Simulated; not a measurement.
**The substitutional impurity Mn_B in BP (F-43m) at charge 0**

Wanted: the geometry of Mn_B at charge 0 in BP (F-43m), and the states that it brings. We take a cell of 54 host atoms with 1 B taken out and 1 Mn put in.

Calculated with an electronic-structure code; plane-wave PAW DFT, r2SCAN; relaxation and single points of a defect supercell.

### 1. Starting point

The cell holds 54 atoms: 26 B, 27 P and 1 Mn. Cell: a = 9.623 Å, b = 9.623 Å, c = 9.623 Å, α = 60.0°, β = 60.0°, γ = 60.0°. It derives from BP (space group F-43m). Nearest the centre at fractional (0.667, 0.333, 0.667): Mn47 at 0.00 Å, P22 at 1.96 Å, P40 at 1.96 Å, P24 at 1.96 Å, P28 at 1.96 Å, B41 at 3.21 Å, B35 at 3.21 Å, B29 at 3.21 Å.

Known beforehand: the electronic dielectric constant, 9.31, and the static one, 9.42, computed on the host (DFPT, PBEsol, on the r2SCAN cell), and a cell off the functional's own equilibrium shifts the ionic part.

The cell's shortest repeat is 9.6 Å.

Spin is on, and the cell's moment is fixed at 2 μB.

### 2. Relaxing the atoms, r2SCAN

Each atom starts 0.05 Å or so off its site in a random direction: a symmetric start keeps its symmetry, and would miss off-centre moves and Jahn–Teller distortions. Forces are taken on a 2×2×2 shifted mesh. The moment is locked at 2 μB to get this spin state; other moments, where tried, are runs of their own.

Contents of q0_M2.relax/input.yaml:

```yaml
crystal:
  lattice:
    - [0.0, 6.80455623, 6.80455623]
    - [6.80455623, 0.0, 6.80455623]
    - [6.80455623, 6.80455623, 0.0]
  atoms:
    - { symbol: B, position: [0.0, 0.0, 0.0] }
    - { symbol: P, position: [0.25, 0.25, 0.25] }
    - { symbol: B, position: [0.0, 0.0, 0.33333333] }
    - { symbol: P, position: [0.25, 0.25, 0.58333333] }
    - { symbol: B, position: [0.0, 0.0, 0.66666667] }
    - { symbol: P, position: [0.25, 0.25, 0.91666667] }
    - { symbol: B, position: [0.0, 0.33333333, 0.0] }
    - { symbol: P, position: [0.25, 0.58333333, 0.25] }
    - { symbol: B, position: [0.0, 0.33333333, 0.33333333] }
    - { symbol: P, position: [0.25, 0.58333333, 0.58333333] }
    - { symbol: B, position: [0.0, 0.33333333, 0.66666667] }
    - { symbol: P, position: [0.25, 0.58333333, 0.91666667] }
    - { symbol: B, position: [0.0, 0.66666667, 0.0] }
    - { symbol: P, position: [0.25, 0.91666667, 0.25] }
    - { symbol: B, position: [0.0, 0.66666667, 0.33333333] }
    - { symbol: P, position: [0.25, 0.91666667, 0.58333333] }
    - { symbol: B, position: [0.0, 0.66666667, 0.66666667] }
    - { symbol: P, position: [0.25, 0.91666667, 0.91666667] }
    - { symbol: B, position: [0.33333333, 0.0, 0.0] }
    - { symbol: P, position: [0.58333333, 0.25, 0.25] }
    - { symbol: B, position: [0.33333333, 0.0, 0.33333333] }
    - { symbol: P, position: [0.58333333, 0.25, 0.58333333] }
    - { symbol: B, position: [0.33333333, 0.0, 0.66666667] }
    - { symbol: P, position: [0.58333333, 0.25, 0.91666667] }
    - { symbol: B, position: [0.33333333, 0.33333333, 0.0] }
    - { symbol: P, position: [0.58333333, 0.58333333, 0.25] }
    - { symbol: B, position: [0.33333333, 0.33333333, 0.33333333] }
    - { symbol: P, position: [0.58333333, 0.58333333, 0.58333333] }
    - { symbol: B, position: [0.33333333, 0.33333333, 0.66666667] }
    - { symbol: P, position: [0.58333333, 0.58333333, 0.91666667] }
    - { symbol: B, position: [0.33333333, 0.66666667, 0.0] }
    - { symbol: P, position: [0.58333333, 0.91666667, 0.25] }
    - { symbol: B, position: [0.33333333, 0.66666667, 0.33333333] }
    - { symbol: P, position: [0.58333333, 0.91666667, 0.58333333] }
    - { symbol: B, position: [0.33333333, 0.66666667, 0.66666667] }
    - { symbol: P, position: [0.58333333, 0.91666667, 0.91666667] }
    - { symbol: B, position: [0.66666667, 0.0, 0.0] }
    - { symbol: P, position: [0.91666667, 0.25, 0.25] }
    - { symbol: B, position: [0.66666667, 0.0, 0.33333333] }
    - { symbol: P, position: [0.91666667, 0.25, 0.58333333] }
    - { symbol: B, position: [0.66666667, 0.0, 0.66666667] }
    - { symbol: P, position: [0.91666667, 0.25, 0.91666667] }
    - { symbol: B, position: [0.66666667, 0.33333333, 0.0] }
    - { symbol: P, position: [0.91666667, 0.58333333, 0.25] }
    - { symbol: B, position: [0.66666667, 0.33333333, 0.33333333] }
    - { symbol: P, position: [0.91666667, 0.58333333, 0.58333333] }
    - { symbol: Mn, position: [0.66666667, 0.33333333, 0.66666667], spin: 2.0 }
    - { symbol: P, position: [0.91666667, 0.58333333, 0.91666667] }
    - { symbol: B, position: [0.66666667, 0.66666667, 0.0] }
    - { symbol: P, position: [0.91666667, 0.91666667, 0.25] }
    - { symbol: B, position: [0.66666667, 0.66666667, 0.33333333] }
    - { symbol: P, position: [0.91666667, 0.91666667, 0.58333333] }
    - { symbol: B, position: [0.66666667, 0.66666667, 0.66666667] }
    - { symbol: P, position: [0.91666667, 0.91666667, 0.91666667] }
  host:
    repeats: [3, 3, 3]
    atoms:
      - { symbol: B, position: [0.0, 0.0, 0.0] }
      - { symbol: P, position: [0.75, 0.75, 0.75] }
basis:
  ecutwfc: 500
  xc_grid: 2
hamiltonian:
  xc: r2scan
  pseudopotentials: { kind: paw, paw: { folder: soft_1 } }
kpoints:
  mp_grid: { grid: [2, 2, 2], shift: [0.5, 0.5, 0.5] }
magnetization:
  spin_polarized: true
  initial_magnetization: 2
  spin_locking: { lock_magnetization: hard }
scf:
  occupations: { method: fixed }
  max_iter: 80
output:
  forces: true
  charged_corrections:
    epsilon: 9.31
    static_epsilon: 9.42
    defect_position: [0.666667, 0.333333, 0.666667]
relax:
  f_tol: 0.02
  max_steps: 80
  random_displacement: { amplitude: 0.05, seed: 1783 }
checkpoint:
  write: "../q0_M2.relax.run"
  compress: false
  write_wavefunctions: true
  write_every: 100000
```

Started as:

```console
$ dft run input.yaml --threads 4 --pin off --max-ram 7536MiB --backend cpu --events-out ev --progress --plain --runs-dir out
```

Numbers of over 12 decimals in the logs are rounded to 6 here.

What it wrote:

```text
[... repeated set-up lines and file paths are left out, and long positions are rounded to six places ...]
Warning: This run holds its total moment fixed (magnetization.spin_locking.lock_magnetization: hard) and mixes its density by anderson or broyden (scf.mixing.algorithm, typed or taken by auto). [...]
Engine: dft, aarch64-unknown-linux-gnu
Pseudopotentials: kind: paw
Pseudopotential: B, paw, valence charge 3, recommended cutoff 500 eV (meta_gga), soft_1/B.paw
Pseudopotential: P, paw, valence charge 5, recommended cutoff 500 eV (meta_gga), soft_1/P.paw
Pseudopotential: Mn, paw, valence charge 15, recommended cutoff 500 eV (meta_gga), soft_1/Mn.paw
Functional definition: r2SCAN
  parameter k0 = 0.174
  parameter k1 = 0.065
  parameter a1 = 4.9479
  exchange = r2scan_x(k0 = k0, k1 = k1, a1 = a1)
  correlation = r2scan_c
Crystal: 54 atoms, lattice volume = 630.129 Å³
Basis set: ecut = 500 eV, 16049 PW (Γ), exchange–correlation on 144×144×144 points (8 copies of the dense FFT grid, shifted against one another)
Bands: 169, of which v1, the nominal top of the filled ones, is band 114 counted from 1 (113 counted from 0)
Symmetry: 1 space group operations
k-points: 4 of 8 (time reversal used)
Non-local potential: B, projectors of the file, l = 0: 2, l = 1: 2, l = 2: 1
Non-local potential: P, projectors of the file, l = 0: 2, l = 1: 2, l = 2: 1
Non-local potential: Mn, projectors of the file, l = 0: 3, l = 1: 2, l = 2: 3, l = 3: 1
PAW form: soft (Blöchl's): semilocal exchange-correlation on the pseudo side does not see the compensation charge
PAW frozen core: B, regenerated for the run's functional (the file was generated under x = pbe(κ = 0.804, μ = 0.219515), c = pbe(β = 0.066725))
PAW frozen core: P, regenerated for the run's functional (the file was generated under x = pbe(κ = 0.804, μ = 0.219515), c = pbe(β = 0.066725))
PAW frozen core: Mn, regenerated for the run's functional (the file was generated under x = pbe(κ = 0.804, μ = 0.219515), c = pbe(β = 0.066725))
PAW one-centre angular grid: B, 302 points (default); XC on 223 of its mesh's 2233 points in the sphere
PAW one-centre angular grid: P, 302 points (default); XC on 160 Gauss nodes
PAW one-centre angular grid: Mn, 590 points (default); XC on 160 Gauss nodes
Initial density: superposition of atomic densities (chi_scale 0.1, normalization cell, long waves kept (reshape's long-wave potential 0.16 eV rms))
Starting moments: Σ|m| = 2 μB on 1 of 54 sites
Initial wavefunctions: pseudopotential atomic-orbital guess
Functional: x = r2scan, c = r2scan; τ floored in thin density (d = 2e-4 eV/Å³)
SCF iter   1: F=—  HF=-28514.317746 eV  |F-HF|=—  |Δ(HF+E_count)|=         —  Δρ=8.93e-2 (↑5.60e-2 ↓8.93e-2)  dr2=2.00e2  dr2_τ=1.71e0  dr2_m=2.50e0  M=2.000 μB ∫|m|=2.000 μB  β_m=1.20  ethr=3.10e-3  ⟨swp⟩=5.0  Hψ=4974  notcnv=0  defer=406
preconditioner: auto → Resta (q_TF=auto, 2.303 Å⁻¹)  ε∞=4.6  [insulator: Δε(μ)=0.113 eV  Ē_g=11.546 eV  n_scr=136 (ndim 8)  ℏωp=21.9 eV  f_vac=0.000  ε∞_Penn≈4.6]
spin=Collinear: Resta preconditioning applied to the charge; magnetization (m = ρ↑ − ρ↓) channel mixes plain (no charge-response kernel on spin).
SCF iter   2: F=—  HF=-28500.445849 eV  |F-HF|=—  |Δ(HF+E_count)|=    1.39e1  Δρ=6.56e-2 (↑5.42e-2 ↓6.56e-2)  dr2=8.97e1  dr2_τ=7.00e-1  dr2_m=3.29e-1  M=2.000 μB ∫|m|=2.046 μB  β_m=1.20  ethr=3.10e-3  ⟨swp⟩=5.8  Hψ=2734  notcnv=0  defer=414  κ⁻¹=1.0e0(r=1)
SCF iter   3: F=—  HF=-28493.332130 eV  |F-HF|=—  |Δ(HF+E_count)|=    7.11e0  Δρ=2.66e-2 (↑2.66e-2 ↓2.48e-2)  dr2=1.88e1  dr2_τ=4.06e-2  dr2_m=1.86e-1  M=2.000 μB ∫|m|=2.086 μB  β_m=1.20  ethr=3.10e-3  ⟨swp⟩=3.9  Hψ=2388  notcnv=0  defer=424  κ⁻¹=9.4e-3(r=2)
SCF iter   4: F=—  HF=-28490.657152 eV  |F-HF|=—  |Δ(HF+E_count)|=    2.67e0  Δρ=1.26e-2 (↑1.26e-2 ↓1.08e-2)  dr2=2.59e0  dr2_τ=1.80e-2  dr2_m=1.49e-1  M=2.000 μB ∫|m|=2.291 μB  β_m=1.20  ethr=3.10e-3  ⟨swp⟩=3.1  Hψ=2382  notcnv=0  defer=416  κ⁻¹=4.4e-3(r=3)
SCF iter   5: F=—  HF=-28490.909202 eV  |F-HF|=—  |Δ(HF+E_count)|=   2.52e-1  Δρ=5.55e-3 (↑5.55e-3 ↓5.26e-3)  dr2=7.12e-1  dr2_τ=2.94e-3  dr2_m=1.43e-2  M=2.000 μB ∫|m|=2.227 μB  β_m=1.20  ethr=1.13e-3  ⟨swp⟩=3.0  Hψ=2184  notcnv=0  defer=424  κ⁻¹=5.1e-4(r=4)
SCF iter   6: F=—  HF=-28490.968763 eV  |F-HF|=—  |Δ(HF+E_count)|=   5.96e-2  Δρ=3.95e-3 (↑2.08e-3 ↓3.95e-3)  dr2=2.00e-1  dr2_τ=6.72e-4  dr2_m=1.77e-2  M=2.000 μB ∫|m|=2.184 μB  β_m=1.20  ethr=3.12e-4  ⟨swp⟩=3.0  Hψ=1898  notcnv=0  defer=424  κ⁻¹=7.0e-5(r=5)
SCF iter   7: F=—  HF=-28490.988120 eV  |F-HF|=—  |Δ(HF+E_count)|=   1.94e-2  Δρ=1.21e-3 (↑1.12e-3 ↓1.21e-3)  dr2=2.15e-2  dr2_τ=2.54e-4  dr2_m=3.14e-4  M=2.000 μB ∫|m|=2.214 μB  β_m=1.20  ethr=8.75e-5  ⟨swp⟩=3.2  Hψ=1903  notcnv=0  defer=424  κ⁻¹=2.0e-5(r=6)
SCF iter   8: F=—  HF=-28490.995341 eV  |F-HF|=—  |Δ(HF+E_count)|=   7.22e-3  Δρ=6.20e-4 (↑6.20e-4 ↓6.01e-4)  dr2=5.20e-3  dr2_τ=9.42e-5  dr2_m=5.44e-5  M=2.000 μB ∫|m|=2.222 μB  β_m=1.20  ethr=9.45e-6  ⟨swp⟩=3.5  Hψ=2142  notcnv=0  defer=424  κ⁻¹=3.3e-6(r=7)
SCF iter   9: F=—  HF=-28490.998948 eV  |F-HF|=—  |Δ(HF+E_count)|=   3.61e-3  Δρ=3.39e-4 (↑2.24e-4 ↓3.39e-4)  dr2=1.06e-3  dr2_τ=1.60e-5  dr2_m=5.79e-5  M=2.000 μB ∫|m|=2.228 μB  β_m=1.20  ethr=2.28e-6  ⟨swp⟩=2.5  Hψ=2102  notcnv=0  defer=424  κ⁻¹=7.4e-7(r=8)
SCF iter  10: F=—  HF=-28490.999815 eV  |F-HF|=—  |Δ(HF+E_count)|=   8.67e-4  Δρ=1.62e-4 (↑1.26e-4 ↓1.62e-4)  dr2=2.73e-4  dr2_τ=2.19e-6  dr2_m=1.35e-5  M=2.000 μB ∫|m|=2.228 μB  β_m=1.20  ethr=4.63e-7  ⟨swp⟩=2.4  Hψ=1891  notcnv=0  defer=424  κ⁻¹=6.8e-7(r=8)
SCF iter  11: F=—  HF=-28491.000021 eV  |F-HF|=—  |Δ(HF+E_count)|=   2.05e-4  Δρ=1.01e-4 (↑1.01e-4 ↓9.90e-5)  dr2=1.85e-4  dr2_τ=6.53e-7  dr2_m=6.09e-7  M=2.000 μB ∫|m|=2.230 μB  β_m=1.20  ethr=1.20e-7  ⟨swp⟩=3.0  Hψ=1886  notcnv=0  defer=424  κ⁻¹=1.9e-6(r=8)
SCF iter  12: F=—  HF=-28491.000064 eV  |F-HF|=—  |Δ(HF+E_count)|=   4.39e-5  Δρ=3.10e-5 (↑3.10e-5 ↓2.68e-5)  dr2=1.01e-5  dr2_τ=2.12e-7  dr2_m=2.15e-7  M=2.000 μB ∫|m|=2.230 μB  β_m=1.20  ethr=8.13e-8  ⟨swp⟩=2.2  Hψ=1878  notcnv=0  defer=424  κ⁻¹=4.8e-6(r=8)
SCF iter  13: F=-28491.000078 eV  HF=-28491.000075 eV  |F-HF|=2.62e-6  |Δ(HF+E_count)|=   1.11e-5  Δρ=1.76e-5 (↑1.34e-5 ↓1.76e-5)  dr2=3.21e-6  dr2_τ=5.63e-8  dr2_m=1.46e-7  M=2.000 μB ∫|m|=2.231 μB  ethr=4.39e-9  ⟨swp⟩=5.0  Hψ=3568  notcnv=0
SCF 1 converged in 13 iterations: F = -28491.000078 eV  dr2 = 3.21e-6
  greatest PAW one-centre occupation: 1.001 electrons in one spin orbital (limit 2), on the Mn atom at site 46 (counted from 0), in its partial waves of l = 1
relax step   1: F+E_penalty+E_count = -28491.00007804 eV  Δ(F+E_penalty+E_count) = +0.000e0 eV  max|allowed force component| = 4.408e0 eV/Å  Δτ_max = 0.0000 Å  (13 SCF iters, dr2 threshold 1.00e-5 eV, accepted)
[... the SCF cycles and remarks between the steps are left out from here to the last step ...]
relax step   2: F+E_penalty+E_count = -28493.89518861 eV  Δ(F+E_penalty+E_count) = -2.895e0 eV  max|allowed force component| = 1.049e0 eV/Å  Δτ_max = 0.1801 Å  (24 SCF iters, dr2 threshold 1.00e-4 eV, accepted)
relax step   3: F+E_penalty+E_count = -28494.29833027 eV  Δ(F+E_penalty+E_count) = -4.031e-1 eV  max|allowed force component| = 7.401e-2 eV/Å  Δτ_max = 0.0447 Å  (11 SCF iters, dr2 threshold 6.88e-5 eV, accepted)
relax step   4: F+E_penalty+E_count = -28494.30090827 eV  Δ(F+E_penalty+E_count) = -2.578e-3 eV  max|allowed force component| = 1.388e-2 eV/Å  Δτ_max = 0.0057 Å  (11 SCF iters, accepted)
SCF iter   1: F=—  HF=-28494.301061 eV  |F-HF|=—  |Δ(HF+E_count)|=         —  Δρ=9.89e-5 (↑6.81e-5 ↓9.89e-5)  dr2=1.04e-4  dr2_τ=8.25e-5  dr2_m=1.03e-5  M=2.000 μB ∫|m|=2.594 μB  β_m=1.20  ethr=5.01e-7  ⟨swp⟩=5.0  Hψ=2725  notcnv=0  defer=424
SCF iter   2: F=—  HF=-28494.301256 eV  |F-HF|=—  |Δ(HF+E_count)|=   1.95e-4  Δρ=5.75e-5 (↑5.75e-5 ↓5.52e-5)  dr2=4.80e-5  dr2_τ=2.96e-7  dr2_m=3.11e-7  M=2.000 μB ∫|m|=2.594 μB  β_m=1.20  ethr=4.57e-8  ⟨swp⟩=2.5  Hψ=2332  notcnv=0  defer=424  κ⁻¹=1.0e0(r=1)
SCF iter   3: F=—  HF=-28494.301035 eV  |F-HF|=—  |Δ(HF+E_count)|=   2.22e-4  Δρ=4.05e-5 (↑4.05e-5 ↓3.96e-5)  dr2=2.65e-5  dr2_τ=1.90e-7  dr2_m=6.39e-8  M=2.000 μB ∫|m|=2.594 μB  β_m=1.20  ethr=2.10e-8  ⟨swp⟩=2.0  Hψ=1484  notcnv=0  defer=424  κ⁻¹=1.9e-1(r=2)
SCF iter   4: F=—  HF=-28494.301035 eV  |F-HF|=—  |Δ(HF+E_count)|=   7.18e-7  Δρ=2.71e-5 (↑2.71e-5 ↓2.59e-5)  dr2=1.06e-5  dr2_τ=8.62e-8  dr2_m=3.04e-8  M=2.000 μB ∫|m|=2.594 μB  β_m=1.20  ethr=1.16e-8  ⟨swp⟩=2.0  Hψ=1497  notcnv=0  defer=424  κ⁻¹=5.3e-2(r=3)
SCF iter   5: F=—  HF=-28494.301037 eV  |F-HF|=—  |Δ(HF+E_count)|=   1.58e-6  Δρ=7.31e-6 (↑7.30e-6 ↓7.31e-6)  dr2=9.99e-7  dr2_τ=5.74e-9  dr2_m=3.57e-9  M=2.000 μB ∫|m|=2.594 μB  β_m=1.20  ethr=4.64e-9  ⟨swp⟩=2.0  Hψ=1877  notcnv=0  defer=424  κ⁻¹=1.9e-3(r=4)
SCF iter   6: F=—  HF=-28494.301037 eV  |F-HF|=—  |Δ(HF+E_count)|=   3.19e-7  Δρ=3.47e-6 (↑3.33e-6 ↓3.47e-6)  dr2=2.12e-7  dr2_τ=1.26e-9  dr2_m=4.14e-9  M=2.000 μB ∫|m|=2.594 μB  β_m=1.20  ethr=4.38e-10  ⟨swp⟩=3.0  Hψ=1890  notcnv=0  defer=424  κ⁻¹=8.3e-4(r=5)
SCF iter   7: F=-28494.301037 eV  HF=-28494.301037 eV  |F-HF|=1.66e-8  |Δ(HF+E_count)|=   1.02e-7  Δρ=1.71e-6 (↑1.23e-6 ↓1.71e-6)  dr2=3.45e-8  dr2_τ=2.54e-10  dr2_m=1.25e-9  M=2.000 μB ∫|m|=2.594 μB  ethr=4.39e-11  ⟨swp⟩=5.0  Hψ=3605  notcnv=0
SCF 5 converged in 7 iterations: F = -28494.301037 eV  dr2 = 3.45e-8
relax step   5: F+E_penalty+E_count = -28494.30103730 eV  Δ(F+E_penalty+E_count) = -1.290e-4 eV  max|allowed force component| = 5.303e-3 eV/Å  Δτ_max = 0.0021 Å  (7 SCF iters, accepted)
NSCF: frozen V_eff on 4 k-points
the band table was solved once a step of the walk had ended and its energy, with any forces and stress, was formed, with the checks that follow a solve (8125 applications of the Hamiltonian). They found nothing against the state; [...]
iter 1 solved again at ethr=1.52e-11 eV; its pass at ethr=3.10e-3 eV (dr2=3.46e-8 eV) is discarded
SCF iter   1: F=—  HF=-28494.301037 eV  |F-HF|=—  |Δ(HF+E_count)|=         —  Δρ=1.71e-6 (↑1.23e-6 ↓1.71e-6)  dr2=3.46e-8  dr2_τ=2.54e-10  dr2_m=1.25e-9  M=2.000 μB ∫|m|=2.594 μB  β_m=1.20  ethr=1.52e-11  ⟨swp⟩=1.0  Hψ=3776  notcnv=0
SCF iter   2: F=-28494.301037 eV  HF=-28494.301037 eV  |F-HF|=1.50e-8  |Δ(HF+E_count)|=   9.92e-9  Δρ=1.38e-6 (↑1.04e-6 ↓1.38e-6)  dr2=2.22e-8  dr2_τ=1.33e-10  dr2_m=4.30e-10  M=2.000 μB ∫|m|=2.594 μB  ethr=1.52e-11  ⟨swp⟩=4.0  Hψ=3216  notcnv=0
SCF 6 converged in 2 iterations: F = -28494.301037 eV  dr2 = 2.22e-8
NSCF: frozen V_eff on 4 k-points
the band table was solved once a step of the walk had ended and its energy, with any forces and stress, was formed, with the checks that follow a solve (5022 applications of the Hamiltonian). They found nothing against the state; [...]
SCF converged after 2 iterations
Stability not checked: this state was not tested for a lower state beside it, because the mixer in use, unlike msr1, does not test its closes by its own steps (another_mixer; see scf.mixing.algorithm and scf.lower_state_search)
Magnetization: 2.0000 μB (115.0000 up, 113.0000 down)
Absolute magnetization: 2.5999 μB (∫|ρ↑−ρ↓|, with the PAW one-centre terms)
Spin contamination: 0.1796 ħ² per cell (⟨S²⟩ above its minimum at these occupations)
Per-site moments (μB) at R_I (Å): [(4.3395483430815284e-5, 0.809162), (-0.00135912, 0.800260), (0.000150577, 0.809294), [... 51 left out ...]
Free energy (F): -28494.301037 eV
Harris-Foulkes:  -28494.301037 eV  (|F-HF|=1.50e-8)
Internal energy: -28494.301037 eV  (E = F + TS)
E sigma→0 (E₀):  -28494.301037 eV
Fermi energy:    10.462476 (↑ 10.496903, ↓ 10.062024) eV
--- Per-component energies (eV) ---
  E_band       = 225.084678
  E_kinetic    = 3547.698595
  E_local      = -5061.556021  (includes V_loc(G=0)·N_el)
  E_nonlocal   = 1508.743350
  E_hartree    = 1898.696088
  E_xc         = -2818.749524
  E_vxc        = -3063.992009  (∫ρ·V_xc dr)
  E_paw        = -18694.326347  (= ΣΔE_a)
  E_vpaw       = -646.451446  (= ΣTr[D̂ρ^β])
  E_aug_tail   = 0.000086  (compensation charges beyond the density's cutoff)
  E_vtau       = 143.251723  (kinetic-family band-sum trace: ∫τ·v_τ [+ j·A + Jᵃ·Aᵃ] dr)
  E_ewald      = -8871.591984
  E_core_change = -3.215281  (= ΣΔE_core)
  E_smearing   = -0.000000  (= −TS)
  E_closure    = 0.000000  (closes the sum)
  Σ components = -28494.301037   (vs F -28494.301037, Δ=0.00e0)
--- Forces (eV/Å), atoms counted from 1 ---
  atom   1  B     -0.00026800     0.00093983    -0.00061618
  atom   2  P      0.00097819     0.00018257     0.00076053
  [... 19 atoms left out ...]
  atom  22  P      0.00031951     0.00537627    -0.00115924
  [... 1 atom left out ...]
  atom  24  P     -0.00058827     0.00178095    -0.00423813
  atom  25  B      0.00073232    -0.00436757    -0.00097444
  [... 2 atoms left out ...]
  atom  28  P     -0.00000913    -0.00025161     0.00474243
  atom  29  B     -0.00063862    -0.00097655    -0.00047804
  [... 5 atoms left out ...]
  atom  35  B      0.00005356    -0.00031499    -0.00486026
  [... 4 atoms left out ...]
  atom  40  P      0.00070258    -0.00364666    -0.00397102
  atom  41  B     -0.00085284    -0.00215697    -0.00038920
  [... 3 atoms left out ...]
  atom  45  B     -0.00049951    -0.00027737     0.00135143
  [... 1 atom left out ...]
  atom  47  Mn     0.00496237     0.00014394     0.00228170
  [... 7 atoms left out ...]
  max |Σ_I F_I| component: 3.77e-3 eV/Å
--- Band table (eV; the first three rows and the last of 8) ---
  k-point 0 ↑: bands = ["-73.0131", "-41.2256", "-40.2568", "-40.2432", [... 161 left out ...] "15.8420", "15.8851", "16.0114", "16.1258"]
  k-point 1 ↑: bands = ["-73.0131", "-41.2256", "-40.2568", "-40.2432", [... 161 left out ...] "15.7732", "15.8947", "15.9035", "16.0951"]
  [... further k-points left out ...]
--- Relaxed structure (5 steps of the walk, 5 accepted, 0 SCFs on fresh bases) ---
  F+E_penalty+E_count = -28494.30103730 eV   max|allowed force component| = 5.303e-3 eV/Å
  atoms:
    - { symbol: B, position: [0.000383, 0.000303, -0.000925] }
    - { symbol: P, position: [0.250641, 0.250061, 0.249265] }
    [... 19 atoms left out ...]
    - { symbol: P, position: [0.577328, 0.243787, 0.576838] }
    [... 1 atom left out ...]
    - { symbol: P, position: [0.575780, 0.242205, 0.938456] }
    - { symbol: B, position: [0.330441, 0.333161, 0.002313] }
    [... 2 atoms left out ...]
    - { symbol: P, position: [0.576185, 0.605825, 0.574621] }
    - { symbol: B, position: [0.331176, 0.333128, 0.666373] }
    [... 5 atoms left out ...]
    - { symbol: B, position: [0.330676, 0.668440, 0.666620] }
    [... 4 atoms left out ...]
    - { symbol: P, position: [0.939842, 0.242520, 0.574468] }
    - { symbol: B, position: [0.666729, -0.002431, 0.666376] }
    [... 3 atoms left out ...]
    - { symbol: B, position: [0.667894, 0.334283, 0.330272] }
    [... 1 atom left out ...]
    - { symbol: Mn, position: [0.668583, 0.334545, 0.666897] }
    [... 7 atoms left out ...]
```

Elapsed: 8.6 min, on 4 threads of Arm Neoverse V1, shared host; peak memory 3.7 GiB; 34 min of CPU time.

Relaxation path:

```tsv
step	energy less that of the first step (eV)	largest force component (eV/Å)
1	0.0000	4.4082
2	-2.8951	1.0494
3	-3.2983	0.0740
4	-3.3008	0.0139
5	-3.3010	0.0053
```

The atoms that moved most (Å, from the sites as typed, ahead of the random displacement, the mean shift of all atoms taken out):

```tsv
atom	dx	dy	dz	length
P40	-0.108	0.099	0.101	0.178
P24	0.099	0.098	-0.110	0.177
P28	0.097	-0.106	0.099	0.175
P22	-0.083	-0.084	-0.088	0.147
B9	-0.020	-0.002	0.025	0.033
B37	-0.002	0.018	-0.026	0.032
B11	-0.001	0.019	0.026	0.032
B25	0.018	-0.002	-0.026	0.032
```

The largest force component ends at 0.0053 eV/Å, within the tolerance of 0.02 eV/Å. The energy fell by 3.30 eV, counted from the randomly displaced start.

Neighbours of Mn47 at the end:

```tsv
atom	distance (Å)
P40	2.132
P28	2.132
P24	2.134
P22	2.138
B43	3.209
B11	3.217
B53	3.218
B5	3.229
B35	3.233
B9	3.238
B37	3.239
B51	3.240
B25	3.241
B45	3.244
B41	3.254
B29	3.256
```

(Continued in part 2 of 2.)

[Logs are printed without paths, hosts, clocks, repeated set-up lines and the standing remarks that a program may print on its own settings, such as how far it seeks lower states.]

[Hosts, paths, dates, database ids (printed as entryN), source tags and the programs' standing remarks are cut or masked in the printed files.]

[A defect's name tells the site on which it was built; relaxed atoms can leave that site.]

[For some hosts the program warned that the k-mesh of the response run may be too coarse for force constants and the static dielectric constant; such warnings are not shown here.]
